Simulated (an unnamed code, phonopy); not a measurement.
## Ag (Silver): free energy at 0 K against volume, fitted and tested on a withheld row

System: Ag (Silver), 1 Ag in the cell, space group Fm-3m. From the study “Ag (Silver, Fm-3m): thermal expansion from first principles”.

Method: DFT LDA, scalar-relativistic, plane waves, PAW; PAW set soft_1 (unnamed code). C_P at room temperature is 102 % of the classical 3R an atom; C_V is 98 %, and the rest is expansion work. In this metal the study includes the electrons' free energy, which adds a term that grows with temperature, so the heat capacities need not level off at 3R.

Results; the value marked ? is withheld:

```
volume (Å³/atom)  free energy at 0 K (meV/atom)
          16.029                           2.46
           16.27                              ?
           16.61                           9.07
          16.909                          18.34
          17.213                          31.25
          17.522                          47.54
```

Fit the rows given and predict the free energy at 0 K at volume = 16.27 Å³/atom.

**Law.** Energy against volume follows the Birch–Murnaghan form, which is a polynomial in the Eulerian strain: second order (which fixes B′ at 4), a parabola in t = (V/16.909)^(−2/3) − 1. In symbols, E = c0 + c1 t + c2 t², with free energy at 0 K in meV/atom.

**Fit.** Least squares on 5 rows gives c0 = 18.3166, c1 = -929.345 and c2 = 13555.9.

```
volume (Å³/atom)          t  computed     fit  computed − fit
          16.029   0.036273      2.46   2.442           0.018
           16.61   0.011965      9.07   9.138          -0.068
          16.909          0     18.34  18.317           0.023
          17.213  -0.011809     31.25  31.182           0.068
          17.522  -0.023461     47.54  47.582          -0.042
```

The slope vanishes at t = 0.03428, so the minimum lies at V = 16.909 × (1 + t)^(−3/2) = 16.08 Å³/atom. There B = V d²E/dV² = (4/9)(1 + t)² (d²E/dt²) / V = 128 GPa.

**Prediction.** At volume = 16.27 Å³/atom, t = 0.026015, so the law predicts 3.314 meV/atom. The computed value is 3.21 meV/atom, 0.104 below the prediction. The row lies between fitted rows, so this is an interpolation. The miss is 2.1 times the rms residual of the fit, 0.049.

Measured cost of this study's runs, whether or not they are used above (unnamed code, LDA, Ag, 1 atom), all on 8 threads of Arm Neoverse V1, shared host:

| run | k-mesh | cutoff | q-mesh | wall time |
| --- | --- | --- | --- | --- |
| SCF | 8×8×8 | 420 eV | – | 0.28 s |
| cell relaxation | 18×18×18 | 420 eV | – | 2.4 s |
| cell relaxation | 20×20×20 | 420 eV | – | 2.2 s |
| DFPT phonons and thermal expansion | 20×20×20 | 487.2 eV | 4×4×4 | 18 min |

[Logs are printed without paths, hosts, clocks, repeated set-up lines and the standing remarks that a program may print on its own settings, such as how far it seeks lower states.]

[Hosts, paths, dates, database ids (printed as entryN), source tags and the programs' standing remarks are cut or masked in the printed files.]

[A step with changed settings may run another functional than the one named; its input shows which.]
